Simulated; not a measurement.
## Bi_Al (+1) in a 80-atom cell of Al2O3 (R-3c)

How does the lattice of Al2O3 (R-3c) respond to Bi_Al at charge +1, and which states lie at the filling edge? The model is a cell of 80 host atoms with 1 Al taken out and 1 Bi put in.

Program: an electronic-structure code. Level of theory: plane-wave PAW DFT, PBEsol; relaxation and single points of a defect supercell at fixed charge in a uniform background. Results are calculated unless marked as measured.

## (1) The starting structure

The cell holds 80 atoms: 31 Al, 1 Bi and 48 O. Cell: a = 10.278 Å, b = 10.278 Å, c = 10.278 Å, α = 55.3°, β = 55.3°, γ = 55.3°. It derives from Al2O3 (space group R-3c). Nearest the centre at fractional (0.426, 0.426, 0.426): Bi2 at 0.00 Å, O49 at 1.86 Å, O20 at 1.86 Å, O26 at 1.86 Å, O47 at 1.97 Å, O25 at 1.97 Å, O18 at 1.97 Å, Al1 at 2.66 Å. The cell carries charge +1.

Known beforehand: the electronic dielectric constant, (3.29, 3.29, 3.26), and the static one, (9.66, 9.66, 11.75), from a response run on this crystal (DFPT, PBEsol) at that run's own cell.

The cell's shortest repeat is 9.5 Å.

The run is spin-polarised, with the moment locked to 1 μB.

## (2) Relaxation, PBEsol

Random displacements of about 0.05 Å break the site symmetry at the start, so that the relaxation can reach a distorted minimum if there is one. Forces are taken at one point at (¼, ¼, ¼). The cell holds 1 electron fewer than the neutral one, with a uniform background that keeps it neutral on the whole. The electron count is odd, so at least one spin is unpaired; this run locks the moment at 1 μB.

File qp1_M1.relax/input.yaml:

```yaml
crystal:
  lattice:
    - [4.77330533, 2.75586912, 8.67524507]
    - [-4.77330533, 2.75586912, 8.67524507]
    - [0.0, -5.51173823, 8.67524507]
  atoms:
    - { symbol: Al, position: [0.3239766, 0.3239766, 0.3239766] }
    - { symbol: Bi, position: [0.4260234, 0.4260234, 0.4260234] }
    - { symbol: Al, position: [0.0739766, 0.0739766, 0.0739766] }
    - { symbol: Al, position: [0.1760234, 0.1760234, 0.1760234] }
    - { symbol: O, position: [0.22208415, 0.02791585, 0.375] }
    - { symbol: O, position: [0.47208415, 0.125, 0.27791585] }
    - { symbol: O, position: [0.02791585, 0.375, 0.22208415] }
    - { symbol: O, position: [0.375, 0.22208415, 0.02791585] }
    - { symbol: O, position: [0.125, 0.27791585, 0.47208415] }
    - { symbol: O, position: [0.27791585, 0.47208415, 0.125] }
    - { symbol: Al, position: [0.3239766, 0.3239766, 0.8239766] }
    - { symbol: Al, position: [0.4260234, 0.4260234, 0.9260234] }
    - { symbol: Al, position: [0.0739766, 0.0739766, 0.5739766] }
    - { symbol: Al, position: [0.1760234, 0.1760234, 0.6760234] }
    - { symbol: O, position: [0.22208415, 0.02791585, 0.875] }
    - { symbol: O, position: [0.47208415, 0.125, 0.77791585] }
    - { symbol: O, position: [0.02791585, 0.375, 0.72208415] }
    - { symbol: O, position: [0.375, 0.22208415, 0.52791585] }
    - { symbol: O, position: [0.125, 0.27791585, 0.97208415] }
    - { symbol: O, position: [0.27791585, 0.47208415, 0.625] }
    - { symbol: Al, position: [0.3239766, 0.8239766, 0.3239766] }
    - { symbol: Al, position: [0.4260234, 0.9260234, 0.4260234] }
    - { symbol: Al, position: [0.0739766, 0.5739766, 0.0739766] }
    - { symbol: Al, position: [0.1760234, 0.6760234, 0.1760234] }
    - { symbol: O, position: [0.22208415, 0.52791585, 0.375] }
    - { symbol: O, position: [0.47208415, 0.625, 0.27791585] }
    - { symbol: O, position: [0.02791585, 0.875, 0.22208415] }
    - { symbol: O, position: [0.375, 0.72208415, 0.02791585] }
    - { symbol: O, position: [0.125, 0.77791585, 0.47208415] }
    - { symbol: O, position: [0.27791585, 0.97208415, 0.125] }
    - { symbol: Al, position: [0.3239766, 0.8239766, 0.8239766] }
    - { symbol: Al, position: [0.4260234, 0.9260234, 0.9260234] }
    - { symbol: Al, position: [0.0739766, 0.5739766, 0.5739766] }
    - { symbol: Al, position: [0.1760234, 0.6760234, 0.6760234] }
    - { symbol: O, position: [0.22208415, 0.52791585, 0.875] }
    - { symbol: O, position: [0.47208415, 0.625, 0.77791585] }
    - { symbol: O, position: [0.02791585, 0.875, 0.72208415] }
    - { symbol: O, position: [0.375, 0.72208415, 0.52791585] }
    - { symbol: O, position: [0.125, 0.77791585, 0.97208415] }
    - { symbol: O, position: [0.27791585, 0.97208415, 0.625] }
    - { symbol: Al, position: [0.8239766, 0.3239766, 0.3239766] }
    - { symbol: Al, position: [0.9260234, 0.4260234, 0.4260234] }
    - { symbol: Al, position: [0.5739766, 0.0739766, 0.0739766] }
    - { symbol: Al, position: [0.6760234, 0.1760234, 0.1760234] }
    - { symbol: O, position: [0.72208415, 0.02791585, 0.375] }
    - { symbol: O, position: [0.97208415, 0.125, 0.27791585] }
    - { symbol: O, position: [0.52791585, 0.375, 0.22208415] }
    - { symbol: O, position: [0.875, 0.22208415, 0.02791585] }
    - { symbol: O, position: [0.625, 0.27791585, 0.47208415] }
    - { symbol: O, position: [0.77791585, 0.47208415, 0.125] }
    - { symbol: Al, position: [0.8239766, 0.3239766, 0.8239766] }
    - { symbol: Al, position: [0.9260234, 0.4260234, 0.9260234] }
    - { symbol: Al, position: [0.5739766, 0.0739766, 0.5739766] }
    - { symbol: Al, position: [0.6760234, 0.1760234, 0.6760234] }
    - { symbol: O, position: [0.72208415, 0.02791585, 0.875] }
    - { symbol: O, position: [0.97208415, 0.125, 0.77791585] }
    - { symbol: O, position: [0.52791585, 0.375, 0.72208415] }
    - { symbol: O, position: [0.875, 0.22208415, 0.52791585] }
    - { symbol: O, position: [0.625, 0.27791585, 0.97208415] }
    - { symbol: O, position: [0.77791585, 0.47208415, 0.625] }
    - { symbol: Al, position: [0.8239766, 0.8239766, 0.3239766] }
    - { symbol: Al, position: [0.9260234, 0.9260234, 0.4260234] }
    - { symbol: Al, position: [0.5739766, 0.5739766, 0.0739766] }
    - { symbol: Al, position: [0.6760234, 0.6760234, 0.1760234] }
    - { symbol: O, position: [0.72208415, 0.52791585, 0.375] }
    - { symbol: O, position: [0.97208415, 0.625, 0.27791585] }
    - { symbol: O, position: [0.52791585, 0.875, 0.22208415] }
    - { symbol: O, position: [0.875, 0.72208415, 0.02791585] }
    - { symbol: O, position: [0.625, 0.77791585, 0.47208415] }
    - { symbol: O, position: [0.77791585, 0.97208415, 0.125] }
    - { symbol: Al, position: [0.8239766, 0.8239766, 0.8239766] }
    - { symbol: Al, position: [0.9260234, 0.9260234, 0.9260234] }
    - { symbol: Al, position: [0.5739766, 0.5739766, 0.5739766] }
    - { symbol: Al, position: [0.6760234, 0.6760234, 0.6760234] }
    - { symbol: O, position: [0.72208415, 0.52791585, 0.875] }
    - { symbol: O, position: [0.97208415, 0.625, 0.77791585] }
    - { symbol: O, position: [0.52791585, 0.875, 0.72208415] }
    - { symbol: O, position: [0.875, 0.72208415, 0.52791585] }
    - { symbol: O, position: [0.625, 0.77791585, 0.97208415] }
    - { symbol: O, position: [0.77791585, 0.97208415, 0.625] }
  host:
    repeats: [2, 2, 2]
    atoms:
      - { symbol: Al, position: [0.6479532, 0.6479532, 0.6479532] }
      - { symbol: Al, position: [0.8520468, 0.8520468, 0.8520468] }
      # ... 8 more atoms of the perfect host
total_charge: 1
basis:
  ecutwfc: 420
  xc_grid: 2
hamiltonian:
  xc: pbesol
  pseudopotentials: { kind: paw, paw: { folder: soft_1 }, xc_functional: pbe }
kpoints:
  mp_grid: { grid: [1, 1, 1], shift: [0.25, 0.25, 0.25] }
magnetization:
  spin_polarized: true
  initial_magnetization: 1
  spin_locking: { lock_magnetization: hard }
scf:
  occupations: { method: fixed }
  max_iter: 100
output:
  forces: true
  charged_corrections:
    epsilon: [3.29, 3.29, 3.26]
    static_epsilon: [9.66, 9.66, 11.75]
    defect_position: [0.426023, 0.426023, 0.426023]
relax:
  f_tol: 0.02
  max_steps: 80
  random_displacement: { amplitude: 0.05, seed: 4571 }
checkpoint:
  write: "../qp1_M1.relax.run"
  compress: false
  write_wavefunctions: true
  write_every: 100000
```

Command:

```console
$ dft run input.yaml --threads 4 --pin off --max-ram 7536MiB --backend cpu --events-out ev --progress --plain --runs-dir out
```

Numbers of over 12 decimals in the logs are rounded to 6 here.

Log:

```text
[... repeated set-up lines and file paths are left out, and long positions are rounded to six places ...]
Engine: dft, x86_64-unknown-linux-gnu
Pseudopotentials: kind: paw
Pseudopotential: Al, paw, valence charge 3, recommended cutoff 420 eV (normal), soft_1/Al.paw
Pseudopotential: Bi, paw, valence charge 15, recommended cutoff 420 eV (normal), soft_1/Bi.paw
Pseudopotential: O, paw, valence charge 6, recommended cutoff 420 eV (normal), soft_1/O.paw
Functional definition: PBEsol
  exchange = pbesol_x
  correlation = pbesol_c
Crystal: 80 atoms, lattice volume = 684.717 Å³
Basis set: ecut = 420 eV, 13355 PW (Γ), exchange–correlation on 144×144×144 points (8 copies of the dense FFT grid, shifted against one another)
Bands: 278, of which v1, the nominal top of the filled ones, is band 198 counted from 1 (197 counted from 0)
Symmetry: 1 space group operations
k-points: 1
Non-local potential: Al, projectors of the file, l = 0: 2, l = 1: 2, l = 2: 1
Non-local potential: Bi, projectors of the file, l = 0: 2, l = 1: 2, l = 2: 2, l = 3: 1
Non-local potential: O, projectors of the file, l = 0: 2, l = 1: 2, l = 2: 1
PAW form: soft (Blöchl's): semilocal exchange-correlation on the pseudo side does not see the compensation charge
PAW frozen core: Al, regenerated for the run's functional, and the local potential with it (the file was generated under x = pbe(κ = 0.804, μ = 0.219515), c = pbe(β = 0.066725))
PAW frozen core: Bi, regenerated for the run's functional, and the local potential with it (the file was generated under x = pbe(κ = 0.804, μ = 0.219515), c = pbe(β = 0.066725))
PAW frozen core: O, regenerated for the run's functional, and the local potential with it (the file was generated under x = pbe(κ = 0.804, μ = 0.219515), c = pbe(β = 0.066725))
PAW one-centre angular grid: Al, 110 points (default); XC on 64 Gauss nodes
PAW one-centre angular grid: Bi, 590 points (default); XC on 64 Gauss nodes
PAW one-centre angular grid: O, 110 points (default); XC on 64 Gauss nodes
Initial density: superposition of atomic densities (chi_scale 0.1, normalization cell, long waves kept (reshape's long-wave potential 0.35 eV rms))
Starting moments: Σ|m| = 1 μB on 80 of 80 sites
Initial wavefunctions: pseudopotential atomic-orbital guess
Functional: x = pbesol(κ = 0.804, μ = 0.123457), c = pbesol(β = 0.046)
SCF iter   1: F=—  HF=-55573.666772 eV  |F-HF|=—  |Δ(HF+E_count)|=         —  Δρ=6.21e-2 (↑6.21e-2 ↓6.12e-2)  dr2=9.81e1  dr2_m=1.65e-1  M=1.000 μB ∫|m|=1.025 μB  β_m=0.30  ethr=3.10e-3  ⟨swp⟩=5.0  Hψ=1810  notcnv=0  defer=152
preconditioner: auto → Resta (q_TF=auto, 2.489 Å⁻¹)  ε∞=3.3  [insulator: Δε(μ)=3.407 eV  Ē_g=18.618 eV  n_scr=174 (ndim 8)  ℏωp=28.1 eV  f_vac=0.000  ε∞_Penn≈3.3]
spin=Collinear: Resta preconditioning applied to the charge; magnetization (m = ρ↑ − ρ↓) channel mixes plain (no charge-response kernel on spin).
SCF iter   2: F=—  HF=-55552.087169 eV  |F-HF|=—  |Δ(HF+E_count)|=    2.16e1  Δρ=3.02e-2 (↑3.02e-2 ↓2.97e-2)  dr2=2.48e1  dr2_m=7.87e-2  M=1.000 μB ∫|m|=1.027 μB  β_m=0.43  ethr=3.10e-3  ⟨swp⟩=3.0  Hψ=972  notcnv=0  defer=157
SCF iter   3: F=—  HF=-55545.241736 eV  |F-HF|=—  |Δ(HF+E_count)|=    6.85e0  Δρ=1.25e-2 (↑1.24e-2 ↓1.25e-2)  dr2=2.15e0  dr2_m=1.01e-2  M=1.000 μB ∫|m|=1.045 μB  β_m=0.69  ethr=3.10e-3  ⟨swp⟩=3.0  Hψ=815  notcnv=0  defer=157
SCF iter   4: F=—  HF=-55544.811639 eV  |F-HF|=—  |Δ(HF+E_count)|=   4.30e-1  Δρ=1.29e-3 (↑1.29e-3 ↓1.21e-3)  dr2=2.79e-2  dr2_m=4.68e-5  M=1.000 μB ∫|m|=1.067 μB  β_m=0.69  ethr=5.44e-4  ⟨swp⟩=2.0  Hψ=577  notcnv=0  defer=157
SCF iter   5: F=—  HF=-55544.814741 eV  |F-HF|=—  |Δ(HF+E_count)|=   3.10e-3  Δρ=4.60e-4 (↑4.49e-4 ↓4.60e-4)  dr2=3.75e-3  dr2_m=8.16e-6  M=1.000 μB ∫|m|=1.069 μB  β_m=0.70  ethr=7.05e-6  ⟨swp⟩=3.0  Hψ=809  notcnv=0  defer=157
SCF iter   6: F=—  HF=-55544.816212 eV  |F-HF|=—  |Δ(HF+E_count)|=   1.47e-3  Δρ=1.77e-4 (↑1.77e-4 ↓1.74e-4)  dr2=6.23e-4  dr2_m=9.44e-7  M=1.000 μB ∫|m|=1.069 μB  β_m=0.79  ethr=9.50e-7  ⟨swp⟩=2.0  Hψ=943  notcnv=0  defer=157
SCF iter   7: F=—  HF=-55544.816476 eV  |F-HF|=—  |Δ(HF+E_count)|=   2.63e-4  Δρ=5.13e-5 (↑5.10e-5 ↓5.13e-5)  dr2=5.93e-5  dr2_m=4.99e-8  M=1.000 μB ∫|m|=1.069 μB  β_m=0.80  ethr=1.58e-7  ⟨swp⟩=2.0  Hψ=786  notcnv=0  defer=157
SCF iter   8: F=—  HF=-55544.816488 eV  |F-HF|=—  |Δ(HF+E_count)|=   1.24e-5  Δρ=2.72e-5 (↑2.72e-5 ↓2.72e-5)  dr2=1.49e-5  dr2_m=4.24e-9  M=1.000 μB ∫|m|=1.069 μB  β_m=0.72  ethr=2.53e-9  ⟨swp⟩=5.0  Hψ=1643  notcnv=0
SCF iter   9: F=-55544.816487 eV  HF=-55544.816486 eV  |F-HF|=9.50e-8  |Δ(HF+E_count)|=   1.92e-6  Δρ=4.74e-6 (↑4.74e-6 ↓4.70e-6)  dr2=5.35e-7  dr2_m=5.09e-10  M=1.000 μB ∫|m|=1.069 μB  ethr=2.53e-9  ⟨swp⟩=3.5  Hψ=1342  notcnv=0
SCF 1 converged in 9 iterations: F = -55544.816487 eV  dr2 = 5.35e-7
  greatest PAW one-centre occupation: 0.997 electrons in one spin orbital (limit 2), on the Bi atom at site 1 (counted from 0), in its partial waves of l = 2
relax step   1: F+E_penalty+E_count = -55544.81648650 eV  Δ(F+E_penalty+E_count) = +0.000e0 eV  max|allowed force component| = 9.855e0 eV/Å  Δτ_max = 0.0000 Å  (9 SCF iters, dr2 threshold 1.00e-5 eV, accepted)
[... the SCF cycles and remarks between the steps are left out from here to the last step ...]
relax step   2: F+E_penalty+E_count = -55550.76941589 eV  Δ(F+E_penalty+E_count) = -5.953e0 eV  max|allowed force component| = 2.726e0 eV/Å  Δτ_max = 0.1958 Å  (6 SCF iters, dr2 threshold 1.00e-4 eV, accepted)
relax step   3: F+E_penalty+E_count = -55552.35828765 eV  Δ(F+E_penalty+E_count) = -1.589e0 eV  max|allowed force component| = 3.235e-1 eV/Å  Δτ_max = 0.1765 Å  (6 SCF iters, dr2 threshold 1.00e-4 eV, accepted)
relax step   4: F+E_penalty+E_count = -55552.37963390 eV  Δ(F+E_penalty+E_count) = -2.135e-2 eV  max|allowed force component| = 3.708e-2 eV/Å  Δτ_max = 0.0184 Å  (5 SCF iters, dr2 threshold 6.54e-6 eV, accepted)
SCF iter   1: F=—  HF=-55552.380062 eV  |F-HF|=—  |Δ(HF+E_count)|=         —  Δρ=1.00e-4 (↑9.67e-5 ↓1.00e-4)  dr2=3.80e-4  dr2_m=1.85e-6  M=1.000 μB ∫|m|=1.095 μB  β_m=0.30  ethr=8.02e-7  ⟨swp⟩=4.0  Hψ=1077  notcnv=0  defer=157
SCF iter   2: F=—  HF=-55552.379992 eV  |F-HF|=—  |Δ(HF+E_count)|=   7.05e-5  Δρ=6.89e-5 (↑6.68e-5 ↓6.89e-5)  dr2=1.82e-4  dr2_m=9.58e-7  M=1.000 μB ∫|m|=1.095 μB  β_m=0.62  ethr=9.63e-8  ⟨swp⟩=1.0  Hψ=572  notcnv=0  defer=150
SCF iter   3: F=—  HF=-55552.379944 eV  |F-HF|=—  |Δ(HF+E_count)|=   4.78e-5  Δρ=1.75e-5 (↑1.51e-5 ↓1.75e-5)  dr2=6.86e-6  dr2_m=7.14e-8  M=1.000 μB ∫|m|=1.095 μB  β_m=0.61  ethr=4.61e-8  ⟨swp⟩=2.0  Hψ=801  notcnv=0  defer=150
SCF iter   4: F=—  HF=-55552.380404 eV  |F-HF|=—  |Δ(HF+E_count)|=   4.60e-4  Δρ=6.67e-6 (↑6.65e-6 ↓6.67e-6)  dr2=1.06e-6  dr2_m=2.87e-9  M=1.000 μB ∫|m|=1.095 μB  β_m=0.72  ethr=1.74e-9  ⟨swp⟩=2.0  Hψ=741  notcnv=0  defer=150
SCF iter   5: F=—  HF=-55552.380404 eV  |F-HF|=—  |Δ(HF+E_count)|=   2.12e-7  Δρ=3.34e-6 (↑2.57e-6 ↓3.34e-6)  dr2=1.89e-7  dr2_m=2.39e-9  M=1.000 μB ∫|m|=1.095 μB  β_m=0.64  ethr=2.68e-10  ⟨swp⟩=2.0  Hψ=801  notcnv=0  defer=150
SCF iter   6: F=-55552.380404 eV  HF=-55552.380404 eV  |F-HF|=3.19e-9  |Δ(HF+E_count)|=   3.57e-8  Δρ=8.86e-7 (↑8.86e-7 ↓8.47e-7)  dr2=1.36e-8  dr2_m=8.47e-11  M=1.000 μB ∫|m|=1.095 μB  ethr=2.53e-11  ⟨swp⟩=3.5  Hψ=1343  notcnv=0
SCF 5 converged in 6 iterations: F = -55552.380404 eV  dr2 = 1.36e-8
relax step   5: F+E_penalty+E_count = -55552.38040368 eV  Δ(F+E_penalty+E_count) = -7.698e-4 eV  max|allowed force component| = 2.370e-3 eV/Å  Δτ_max = 0.0021 Å  (6 SCF iters, accepted)
NSCF: frozen V_eff on 1 k-points
the band table was solved once a step of the walk had ended and its energy, with any forces and stress, was formed, with the checks that follow a solve (2868 applications of the Hamiltonian). They found nothing against the state; [...]
SCF converged after 6 iterations
Stability checked in part: among states of this total moment the steps that led to this state did not find it unstable. No probe was made; neither looks for a lower state of another moment (fixed_total_moment; see scf.lower_state_search)
Magnetization: 1.0000 μB (198.0000 up, 197.0000 down)
Absolute magnetization: 1.0872 μB (∫|ρ↑−ρ↓|, with the PAW one-centre terms)
Spin contamination: 0.0011 ħ² per cell (⟨S²⟩ above its minimum at these occupations)
Per-site moments (μB) at R_I (Å): [(-0.000343603, 0.761240), (0.114787, 0.857625), (0.000188217, 0.767800), [... 77 left out ...]
Free energy (F): -55552.380404 eV
Harris-Foulkes:  -55552.380404 eV  (|F-HF|=3.19e-9)
Internal energy: -55552.380404 eV  (E = F + TS)
E sigma→0 (E₀):  -55552.380404 eV
Fermi energy:    9.622922 (↑ 9.622922, ↓ 7.918861) eV
--- Per-component energies (eV) ---
  E_band       = 471.275113
  E_kinetic    = 9326.125189
  E_local      = -16944.149521  (includes V_loc(G=0)·N_el)
  E_nonlocal   = 3234.381360
  E_hartree    = 6441.984082
  E_xc         = -4788.334944
  E_vxc        = -5509.929512  (∫ρ·V_xc dr)
  E_paw        = -32233.613856  (= ΣΔE_a)
  E_vpaw       = -2519.158813  (= ΣTr[D̂ρ^β])
  E_aug_tail   = 0.038170  (compensation charges beyond the density's cutoff)
  E_ewald      = -20591.187809
  E_core_change = 2.376925  (= ΣΔE_core)
  E_smearing   = -0.000000  (= −TS)
  E_closure    = 0.000000  (closes the sum)
  E_deformation_potential = 18.946160  (in the stress; not in F)
  Σ components = -55552.380404   (vs F -55552.380404, Δ=0.00e0)
--- Forces (eV/Å), atoms counted from 1 ---
  atom   1  Al     0.00027761    -0.00118648    -0.00100533
  atom   2  Bi     0.00033000     0.00053600    -0.00013667
  [... 15 atoms left out ...]
  atom  18  O     -0.00009043     0.00009774    -0.00037271
  [... 1 atom left out ...]
  atom  20  O     -0.00026845     0.00091023    -0.00126559
  [... 4 atoms left out ...]
  atom  25  O      0.00068786    -0.00085077    -0.00026303
  atom  26  O      0.00001829    -0.00052852    -0.00030067
  [... 20 atoms left out ...]
  atom  47  O     -0.00119591     0.00009712    -0.00088779
  [... 1 atom left out ...]
  atom  49  O     -0.00081756     0.00030362    -0.00043433
  [... 3 atoms left out ...]
  atom  53  Al    -0.00118238     0.00065803     0.00000941
  [... 9 atoms left out ...]
  atom  63  Al     0.00002094    -0.00038842     0.00150913
  [... 17 atoms left out ...]
  max |Σ_I F_I| component: 4.30e-5 eV/Å
--- Charged-cell corrections in eV (Makov–Payne, q = +1.000 e, ε = [9.660, 9.660, 11.750]) ---
  F (periodic)     = -55552.380404  (uncorrected; the corrections below are reported, never added to it)
  E_corr1          = +0.228800  (monopole, q²α_M/2ε̄L, of the cell on which ε is isotropic)
  F Makov-Payne    = -55552.151604  (F + E_corr1; no measured alignment; for a localised charge, not one spread in a band: unchecked)
  no potential alignment in this run, which stands beside a crystal: run the host's input off dft write-host-input, and read the two finished runs by dft place-levels (neither reads a slab, a wire or a sheet, whose cell leaves a vacuum)
--- Band table (eV) ---
  k-point 0 ↑: bands = ["-13.6556", "-13.6556", "-13.3994", "-13.2567", [... 270 left out ...] "20.9623", "20.9640", "20.9919", "21.1191"]
  k-point 0 ↓: bands = ["-13.5512", "-13.5512", "-13.2889", "-13.1526", [... 270 left out ...] "20.9689", "20.9747", "20.9996", "21.1250"]
--- Relaxed structure (5 steps of the walk, 5 accepted, 0 SCFs on fresh bases) ---
  F+E_penalty+E_count = -55552.38040368 eV   max|allowed force component| = 2.370e-3 eV/Å
  atoms:
    - { symbol: Al, position: [0.323008, 0.322609, 0.323029] }
    - { symbol: Bi, position: [0.435361, 0.434954, 0.435401] }
    [... 15 atoms left out ...]
    - { symbol: O, position: [0.380440, 0.208107, 0.528667] }
    [... 1 atom left out ...]
    - { symbol: O, position: [0.245880, 0.471129, 0.660785] }
    [... 4 atoms left out ...]
    - { symbol: O, position: [0.208516, 0.528241, 0.380458] }
    - { symbol: O, position: [0.471544, 0.660333, 0.245911] }
    [... 20 atoms left out ...]
    - { symbol: O, position: [0.528652, 0.380021, 0.208547] }
    [... 1 atom left out ...]
    - { symbol: O, position: [0.660750, 0.245473, 0.471569] }
    [... 3 atoms left out ...]
    - { symbol: Al, position: [0.581979, 0.058779, 0.577699] }
    [... 9 atoms left out ...]
    - { symbol: Al, position: [0.577664, 0.581560, 0.059223] }
    [... 17 atoms left out ...]
```

Wall time 92 s (4 threads of Intel Xeon Platinum 8259CL at 2.50GHz (Skylake/Cascade Lake), shared host); peak memory 2.4 GiB.

Relaxation path:

```
step  energy less that of the first step (eV)  largest force component (eV/Å)
   1                                   0.0000                          9.8552
   2                                  -5.9529                          2.7261
   3                                  -7.5418                          0.3235
   4                                  -7.5631                          0.0371
   5                                  -7.5639                          0.0024
```

The atoms that moved most (Å, from the sites as typed, ahead of the random displacement, the mean shift of all atoms taken out):

```
atom      dx      dy      dz  length
 O20  -0.150  -0.287   0.022   0.325
 O49   0.324   0.013   0.022   0.325
 O26  -0.173   0.274   0.022   0.325
 Bi2   0.000   0.000   0.238   0.238
Al53   0.109  -0.039  -0.032   0.120
Al33  -0.088  -0.075  -0.032   0.120
Al63  -0.021   0.114  -0.032   0.120
 O18   0.091  -0.026  -0.069   0.117
```

The largest force component ends at 0.0024 eV/Å, within the tolerance of 0.02 eV/Å. The energy fell by 7.56 eV, counted from the randomly displaced start.

Neighbours of Bi2 at the end:

```
atom  distance (Å)
 O20         2.079
 O26         2.079
 O49         2.079
 O18         2.239
 O25         2.239
 O47         2.239
 Al1         2.924
Al33         2.968
Al53         2.968
Al63         2.968
```

(Part 1 of 2 ends here.)

[Logs are printed without paths, hosts, clocks, repeated set-up lines and the standing remarks that a program may print on its own settings, such as how far it seeks lower states.]

[Hosts, paths, dates, database ids (printed as entryN), source tags and the programs' standing remarks are cut or masked in the printed files.]

[A defect's name tells the site on which it was built; relaxed atoms can leave that site.]

[For some hosts the program warned that the k-mesh of the response run may be too coarse for force constants and the static dielectric constant; such warnings are not shown here.]
